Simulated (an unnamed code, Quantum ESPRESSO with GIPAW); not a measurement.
# 77Se and 25Mg NMR of MgSe, calculated, part 2 of 2

Wanted: NMR shieldings and quadrupolar couplings for each site of MgSe.

Quantum ESPRESSO with GIPAW; PBE.

So far. Step 3 (Magnetic response): An axis of order three or more runs through Se and Mg, so two principal values coincide and the skew is ±1. In this run the largest span is that of Se (site symmetry 3m), with principal values 2110.5, 2110.5 and 2132.1 ppm.

## Step 4: Electric field gradients

Level of this step: DFT, PBE, plane-wave PAW, default files, scalar-relativistic, field gradients (unnamed code).

25Mg has a quadrupole moment, which couples to the field gradient and broadens the lines. The gradient is a property of the ground-state density and needs no response; it is taken from a second code that counts the whole PAW charge. C_Q = eQV_zz/h, with Q = 0.1994 barn for 25Mg.

This step: DFT, PBE, plane-wave PAW, default files (PAW set soft_2), scalar-relativistic, field gradients (unnamed code), on the same atoms.

input.yaml reads:

```yaml
crystal:
  lattice:
    - [4.2214672133, 0.0, 0.0]
    - [-2.1107336067, 3.655897848, 0.0]
    - [0.0, 0.0, 6.81671783]
  atoms:
    - { symbol: Se, position: [0.3333333333, 0.6666666667, 0.37668776] }
    - { symbol: Se, position: [0.6666666667, 0.3333333333, 0.87668776] }
    - { symbol: Mg, position: [0.3333333333, 0.6666666667, 0.99831224] }
    - { symbol: Mg, position: [0.6666666667, 0.3333333333, 0.49831224] }
kpoints:
  mp_grid: { grid: [7, 7, 4] }
scf:
  occupations: { method: fixed }
hamiltonian:
  xc: pbe
output:
  forces: false
  stress: false
  efg: { quadrupole_moments_barn: { Mg: 0.1994 } }
  write_density: true
  write_potential: true
  elf: true
  volumetric_format: npy
```

Command:

```
> dft run input.yaml --threads 2 --pin off --max-ram 4096MiB --backend cpu --events-out ev --progress --plain --runs-dir out
```

The log of the run:

```text
[... set-up, SCF cycles and energies left out ...]
--- PAW observables at the nuclei: V_zz in 10²¹ V/m², potentials from the cell's mean, atoms counted from 1 ---
  atom   1  Se V_zz =    -0.101604   η = 0.0000   by run symmetry: allowed
  atom   2  Se V_zz =    -0.101604   η = 0.0000   by run symmetry: allowed
  atom   3  Mg V_zz =    +0.080972   η = 0.0000   by run symmetry: allowed   C_q = +0.3904 MHz
  atom   4  Mg V_zz =    +0.080972   η = 0.0000   by run symmetry: allowed   C_q = +0.3904 MHz
--- Band table (eV; the first three rows and the last of 24) ---
  k-point 0: bands = ["-70.2183", "-70.2183", "-41.3484", "-41.3484", "-41.3483", "-41.3483", "-41.3481", "-41.3478", "-41.3439", "-41.3439", "-41.3438", "-41.3438", "-36.9751", "-36.9733", "-36.9721", "-36.9721", "-36.9718", "-36.9718", "-7.4512", "-6.8700", "0.9770", "3.7231", "3.7231", "4.1597", "4.1597", "4.2202", "6.8864", "8.1547", "11.0351", "11.0351", "11.5900", "12.0563"]
  k-point 1: bands = ["-70.2183", "-70.2183", "-41.3484", "-41.3484", "-41.3484", "-41.3484", "-41.3481", "-41.3478", "-41.3439", "-41.3439", "-41.3438", "-41.3438", "-36.9749", "-36.9736", "-36.9721", "-36.9721", "-36.9718", "-36.9718", "-7.3752", "-6.9658", "1.3121", "3.4317", "3.7828", "3.7828", "4.0913", "4.0913", "7.6555", "8.2905", "11.0259", "11.0259", "11.2111", "11.7080"]
  k-point 2: bands = ["-70.2183", "-70.2183", "-41.3484", "-41.3484", "-41.3484", "-41.3484", "-41.3480", "-41.3480", "-41.3438", "-41.3438", "-41.3438", "-41.3438", "-36.9742", "-36.9742", "-36.9719", "-36.9719", "-36.9719", "-36.9719", "-7.1803", "-7.1803", "2.2181", "2.2181", "3.9327", "3.9327", "3.9327", "3.9327", "8.4048", "8.4048", "11.2048", "11.2048", "11.2256", "11.2256"]
  k-point 23: bands = ["-70.2183", "-70.2183", "-41.3482", "-41.3482", "-41.3481", "-41.3481", "-41.3479", "-41.3479", "-41.3439", "-41.3439", "-41.3438", "-41.3438", "-36.9743", "-36.9743", "-36.9729", "-36.9729", "-36.9726", "-36.9726", "-6.7679", "-6.7679", "1.3459", "1.3459", "2.4178", "2.4178", "3.6368", "3.6368", "9.1638", "9.1638", "10.3736", "10.3736", "11.7863", "11.7863"]

[the lines on potentials at the nuclei are left out]
```

Run time: 3.7 s. Hardware: 2 threads of Arm Neoverse V2, shared host; peak memory 0.35 GiB.

The same from gipaw.x, job efg, which warns that it leaves out the neighbours' augmentation charge. V_zz in 10²¹ V/m²:

```tsv
site	unnamed code	gipaw.x	η_Q, first	η_Q, second
Se	-0.102	-0.082	0.00	0.00
Mg	0.081	0.082	0.00	0.00
```

Among gradients over 0.05 the ratio is farthest from one on Se, by 19 %; the first column is used below.

Among nuclei of half-integer spin the second-order effect is largest for 25Mg on Mg (spin 5/2, C_Q 0.39 MHz): at 9.4 T it moves the centre of gravity of the MAS line by -1.5 ppm from δ_iso, and by a quarter of that at twice the field, by δ_Q = −(3/40)(C_Q/ν0)²(1 + η²/3)[I(I+1) − 3/4]/[I²(2I−1)²] × 10⁶ ppm with ν0 = 24.5 MHz.

## Step 5: NMR parameters by site

Covalently bonded atoms count as neighbours within 1.18 times the sum of their radii. Otherwise a cation's neighbours lie within 1.2 times its shortest bond (1.3 for large cations, each anion's radius taken off where they differ), and an anion's are the cations that count it.

```tsv
site	atom no.	atoms in cell	surroundings	bonds (Å)	σ_iso (ppm)	C_Q (MHz)	η_Q
Se	1	2	bound to Mg4	2.57 to 2.58	2117.7	-	-
Mg	3	2	MgSe4	2.57 to 2.58	481.7	0.39	0.00
```

## Step 6: Result

Each row names what was changed: another mesh tests the sampling of the zone; GIPAW's default projectors test the reconstruction.

Changes of σ_iso (ppm) against the run above (PBE, cutoffs 65 and 390 Ry, mesh 7×7×4). A run is marked as doubtful where the f-sum miss passes 0.015 electrons, or that much for each three atoms in larger cells (with Tl, Pb, Hg, Bi or Sn a third of that, or a mesh spacing over 0.26 Å⁻¹), or where the susceptibility is unphysically large.

```tsv
run	f-sum miss	Se	Mg
mesh 5×5×3 (marked)	0.14	-121.3	-3.9
GIPAW's own projectors	0.015	+0.1	+4.0
```

The largest move is -121.3 ppm, on Se, from mesh 5×5×3.

## Step 7: A bad input

One more run, with a slip of the kind that is easily made.

scf.in reads:

```
&control
  calculation = 'scf'
  prefix = 'x'
  outdir = './tmp/'
  pseudo_dir = './'
/
&system
  ibrav = 0
  nat = 4
  ntyp = 2
  ecutwfc = 65
  ecutrho = 390
  nbnd = 16
/
&electrons
  conv_thr = 1.0d-10
  mixing_beta = 0.7
  electron_maxstep = 2
/
ATOMIC_SPECIES
  Se 78.971 Se.pbe-n-kjpaw_psl.1.0.0-gipaw.UPF
  Mg 24.305 Mg.pbe-spnl-kjpaw_psl.1.0.0-gipaw.UPF
CELL_PARAMETERS angstrom
  4.22146721 0.00000000 0.00000000
  -2.11073361 3.65589785 0.00000000
  0.00000000 0.00000000 6.81671783
ATOMIC_POSITIONS crystal
  Se 0.33333333 0.66666667 0.37668776
  Se 0.66666667 0.33333333 0.87668776
  Mg 0.33333333 0.66666667 0.99831224
  Mg 0.66666667 0.33333333 0.49831224
K_POINTS automatic
  7 7 4 0 0 0
```

Command:

```
> mpirun -np 2 pw.x -nk 2 -in scf.in > scf.out
```

The log of the run:

```text
[banner, memory and clock lines left out]
using ibrav=0 with symmetry is DISCOURAGED, use correct ibrav instead

     bravais-lattice index     =            0
     lattice parameter (alat)  =       7.9774  a.u.
     unit-cell volume          =     709.9527 (a.u.)^3
     number of atoms/cell      =            4
     number of atomic types    =            2
     number of electrons       =        32.00
     number of Kohn-Sham states=           16
     kinetic-energy cutoff     =      65.0000  Ry
     charge density cutoff     =     390.0000  Ry
     scf convergence threshold =      1.0E-10
     mixing beta               =       0.7000
     number of iterations used =            8  plain     mixing
     Exchange-correlation= SLA-PW-PBX-PBC
                           (   1   4   3   4   0   0   0)
[...]
Se                6.00    78.97100     Se( 1.00)
     Mg               10.00    24.30500     Mg( 1.00)

     12 Sym. Ops. (no inversion) found ( 6 have fractional translation)
[...]
number of k points=    24
[...]
Dense  grid:    92427 G-vectors     FFT dimensions: (  54,  54,  90)

     Smooth grid:    50305 G-vectors     FFT dimensions: (  45,  45,  72)

     Check: negative core charge=   -0.000010

     Initial potential from superposition of free atoms

     starting charge      31.9980, renormalised to      32.0000
     Starting wfcs are   18 randomized atomic wfcs

     Self-consistent Calculation

     iteration #  1     ecut=    65.00 Ry     beta= 0.70
     Davidson diagonalization with overlap
     ethr =  1.00E-02,  avg # of iterations =  2.0

     Threshold (ethr) on eigenvalues was too large:
     Diagonalizing with lowered threshold

     Davidson diagonalization with overlap
     ethr =  6.60E-04,  avg # of iterations =  2.0

     total energy              =    -661.73658716 Ry
     estimated scf accuracy    <       0.19790221 Ry

     iteration #  2     ecut=    65.00 Ry     beta= 0.70
     Davidson diagonalization with overlap
     ethr =  6.18E-04,  avg # of iterations =  4.0

     total energy              =    -661.79629237 Ry
     estimated scf accuracy    <       0.03986378 Ry

     End of self-consistent calculation

     convergence NOT achieved after   2 iterations: stopping

     XML data file, charge density
```

The SCF did not converge, so no response was computed. The fault: too few SCF iterations. 

## Step 8: Results

- 77Se shielding without shape term: 2117.7 ppm
- 25Mg shielding without shape term: 481.7 ppm
- 25Mg size of C_Q: 0.39 MHz

What this shows: 77Se has one site (bound to Mg4), with isotropic shielding 2117.7 ppm (shape term left out). A shift needs a reference, δ = σ_ref − σ, fixed on measured compounds; for 77Se of this kind at this level too few were at hand, or they scattered too widely about a line, so none is given. A finer mesh and a higher cutoff were not carried through on these files. This build of gipaw.x prints that it is not audited and that its numbers are no references by themselves. It also reports spline_ps as false although the input sets it; why was not traced.

[Banner, clock, file and message-heading lines were taken out of the pw.x and gipaw.x logs.]

[Logs are printed without paths, hosts, clocks, repeated set-up lines and the standing remarks that a program may print on its own settings, such as how far it seeks lower states.]

[Hosts, paths, dates, database ids (printed as entryN), source tags and the programs' standing remarks are cut or masked in the printed files.]

[Where no reference line passes its bar on scatter, no shift is given, so a measured shift of this compound may stand uncompared.]

[This study's Quantum ESPRESSO runs used a patched development version (8.0dev).]
